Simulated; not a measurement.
# Mg_i (void) in CaO (Fm-3m), charge +2, part 2 of 2

One charge state (+2) of a interstitial in CaO (Fm-3m), run in a cell of 54 host atoms with 1 Mg put in.

Plane-wave PAW DFT, r2SCAN; relaxation and single points of a defect supercell at fixed charge in a uniform background.

So far: The starting structure; Relaxing the atoms, r2SCAN.

**3. Levels and charges at this geometry**

Level of this step: plane-wave PAW DFT, r2SCAN; single point of a charged defect supercell on the structure relaxed with r2SCAN; PAW set soft_1.

The relaxed structure is kept and the sampling changed to a 2×2×2 shifted mesh. This run also reports how far each state near the gap is spread.

The sampling is now a 2×2×2 shifted mesh.

The input, qp2.point/input.yaml:

```yaml
crystal:
  checkpoint: "../qp2.relax.run"
  host: checkpoint
total_charge: 2
basis:
  ecutwfc: 500
  xc_grid: 2
hamiltonian:
  xc: r2scan
  pseudopotentials: { kind: paw, paw: { folder: soft_1 } }
kpoints:
  mp_grid: { grid: [2, 2, 2], shift: [0.5, 0.5, 0.5] }
scf:
  occupations: { method: fermi_dirac, width: 0.01 }
  max_iter: 80
output:
  forces: true
  eigenvalues: true
  charged_corrections:
    epsilon: 3.85
    static_epsilon: 16.67
    defect_position: [0.083333, 0.75, 0.75]
  eigenstates: { localisation: true }
  populations: true
checkpoint:
  read: "../qp2.relax.run"
  write: "../qp2.point.run"
  compress: false
  write_wavefunctions: false
  write_every: 100000
```

Run with:

```bash
> dft run input.yaml --threads 4 --pin off --max-ram 15073MiB --backend cpu --events-out ev --progress --plain --runs-dir out
```

Numbers of over 12 decimals in the logs are rounded to 6 here.

The log of the run:

```text
[...]
crystal.checkpoint: the structure is that of <dir>, a `relax` run, at its step 5: its result, under r2scan at a charge of 2 e; 55 atoms read, 0 with a starting moment; crystal.structure_sha256 for this input is
[...]
Crystal: 55 atoms, lattice volume = 744.345 Å³
Basis set: ecut = 500 eV, 18883 PW (Γ), exchange–correlation on 150×150×150 points (8 copies of the dense FFT grid, shifted against one another)
Bands: 275, of which v1, the nominal top of the filled ones, is band 220 counted from 1 (219 counted from 0)
Symmetry: 1 space group operations
[...]
k-points: 4 of 8 (time reversal used)
[...]
SCF iter   6: F=-66584.309410 eV  HF=-66584.309410 eV  |F-HF|=3.62e-9  |Δ(HF+E_count)|=   4.32e-9  Δρ=1.56e-6  dr2=1.34e-8  dr2_τ=2.13e-9  ethr=2.27e-11  ⟨swp⟩=19.0  Hψ=6211  notcnv=0
SCF 1 converged in 6 iterations: F = -66584.309410 eV  dr2 = 1.34e-8
[...]
SCF converged after 6 iterations
Free energy (F): -66584.309410 eV
[...]
Internal energy: -66584.309410 eV  (E = F + TS)
E sigma→0 (E₀):  -66584.309410 eV
Fermi energy:    9.812373 eV
[...]
--- Forces (eV/Å), atoms counted from 1 ---
  atom   1  Ca    -0.00222409     0.00001379    -0.00000266
  atom   2  O      0.00352784    -0.00170679    -0.00123085
  [... 2 atoms left out ...]
  atom   5  Ca    -0.01768920     0.01707919    -0.01295694
  [... 6 atoms left out ...]
  atom  12  O     -0.00548531    -0.00023994    -0.00518740
  atom  13  Ca    -0.01909270    -0.01731309     0.01710088
  [... 2 atoms left out ...]
  atom  16  O     -0.00545459    -0.00604250    -0.00106009
  atom  17  Ca     0.01569398     0.02344324     0.02113386
  atom  18  O      0.00222026     0.00268882     0.00257977
  [... 12 atoms left out ...]
  atom  31  Ca     0.00126512    -0.00161101    -0.00071695
  [... 3 atoms left out ...]
  atom  35  Ca     0.01700141    -0.01652652    -0.01986840
  [... 18 atoms left out ...]
  atom  54  O      0.00145350    -0.00650130    -0.00681366
  atom  55  Mg     0.00701024    -0.00417056     0.00391746
  max |Σ_I F_I| component: 2.62e-2 eV/Å
--- Charged-cell corrections in eV (Makov–Payne, q = +2.000 e, ε = 3.850 of the electrons, 16.670 with the ions) ---
[...]
E_corr1          = +2.383980  (monopole, q²α_M/2εL)
  F Makov-Payne    = n/a  (the rows are of the electrons' constant alone; dft place-levels tells what screens the charge)
[...]
--- Band table (eV) ---
[...]
[... further k-points left out ...]
--- Löwdin populations: 55 sites ---
  site symbol       q [e]
     0     Ca      8.3315
     1      O      7.3589
  [... 2 atoms left out ...]
     4     Ca      8.3143
  [... 6 atoms left out ...]
    11      O      7.3713
    12     Ca      8.3142
  [... 2 atoms left out ...]
    15      O      7.3712
    16     Ca      8.3142
    17      O      7.3712
  [... 12 atoms left out ...]
    30     Ca      8.3315
  [... 3 atoms left out ...]
    34     Ca      8.3142
  [... 18 atoms left out ...]
    53      O      7.3712
    54     Mg      8.4417
  spilling = 0.017962 (of n_electrons = 440.000000)
```

The job ended after 1.7 min (4 threads of Arm Neoverse V1, shared host; peak memory 4.8 GiB; 6.6 min of CPU time).

The column dr2 measures how far the density is from self-consistency, as an energy; F and HF (Harris–Foulkes) agree once it is small.

Under r2SCAN at a 2×2×2 shifted mesh the largest force component on this structure is 0.02 eV/Å.

States next to the filling edge at the first k-point, on the run's own zero (eigenstates.tsv). The participation number counts the atoms that a state is spread over, of 55; bands count from 0.

```csv
spin,band,energy (eV),occupation,participation,largest share on,share
both,214,7.234,2.00,20.2,O6,0.10
both,215,7.280,2.00,17.9,O22,0.12
both,216,7.280,2.00,17.9,O38,0.14
both,217,7.387,2.00,16.5,O46,0.14
both,218,7.519,2.00,20.1,O46,0.11
both,219,7.519,2.00,20.1,O46,0.11
both,220,12.319,0.00,44.5,Ca35,0.04
both,221,12.319,0.00,44.5,Ca5,0.04
both,222,12.376,0.00,43.4,Ca17,0.04
both,223,12.778,0.00,42.9,Ca35,0.05
both,224,12.778,0.00,42.9,Ca5,0.05
```

Under r2SCAN at the first k-point of a 2×2×2 shifted mesh, the highest filled state is spread over 20 of 55 atoms, and the lowest empty one, 4.80 eV above it, is spread over 45 of 55 atoms.

Löwdin populations of the atoms near the centre, and their excess over far atoms of the same element, which can also hold differences between inequivalent host sites (the log counts sites from 0):

```csv
atom,distance from the centre (Å),electrons,excess
Mg55,0.00,8.442,-
O18,1.93,7.371,0.011
O16,1.93,7.371,0.011
O54,1.93,7.371,0.011
O12,1.93,7.371,0.011
Ca5,2.44,8.314,-0.017
Ca35,2.44,8.314,-0.017
Ca13,2.44,8.314,-0.017
```

From the caveats of place-levels on the r2SCAN run of this state at a 2×2×2 shifted mesh, each cut to its opening words:

- charge +2: how wide its charge is, is not read beside other atoms or cores, and a band state would take no correction
- charge +2: its alignment with the host at atomic sites is doubtful: the mean over the far sites moves by -0.0658 eV from their farther parts to their nearer, more than [...]
- charge +2: its displacements don't fall off away from the defect: farther atoms stand 0.013 Å off the host's places

**4. What came out**

```
charge                                                                 : +2
total moment                                                           : none, the run has no spin polarisation
energy gained in the first finished relaxation of this state as set up : 6.52 eV, from the start as set up
largest displacement from the places given at the start                : 0.37 Å
neighbours of Mg55                                                     : O 1.93, O 1.93, O 1.93, O 1.93, Ca 2.44, Ca 2.44, Ca 2.44, Ca 2.44 Å
highest filled state at the first k-point                              : spread over 20 of 55 atoms
lowest empty state at the first k-point                                : 4.80 eV above it, spread over 45 of 55 atoms
```

In words: At charge +2 the cell relaxes by 6.52 eV from its start (a figure that depends in part on that start) in its first finished relaxation; after the last one (r2SCAN) atoms stand up to 0.37 Å from the places given at the start; at the first k-point the highest filled state is spread over 20 of 55 atoms and the lowest empty one lies 4.80 eV above it. place-levels (r2SCAN) holds charge +2 at 0 μB, and puts (+2/+1) at 4.07 eV above the valence top, with a gap of 4.20 eV. The energy fell by 6.525 eV from the randomly displaced start; against the sites as typed, Ca35 ends farthest off, by 0.37 Å, once the mean shift is taken out. Against a neutral run at the same places, place-levels reads the difference in charge as wide (3.50 Å where it is widest against the cell, wide from 1.44 Å); the carrier so read can be that of either run. Keep in mind: r2SCAN makes the gap too small and tends to spread out bound carriers.

[Logs are printed without paths, hosts, clocks, repeated set-up lines and the standing remarks that a program may print on its own settings, such as how far it seeks lower states.]

[Hosts, paths, dates, database ids (printed as entryN), source tags and the programs' standing remarks are cut or masked in the printed files.]

[A defect's name tells the site on which it was built; relaxed atoms can leave that site.]

[For some hosts the program warned that the k-mesh of the response run may be too coarse for force constants and the static dielectric constant; such warnings are not shown here.]
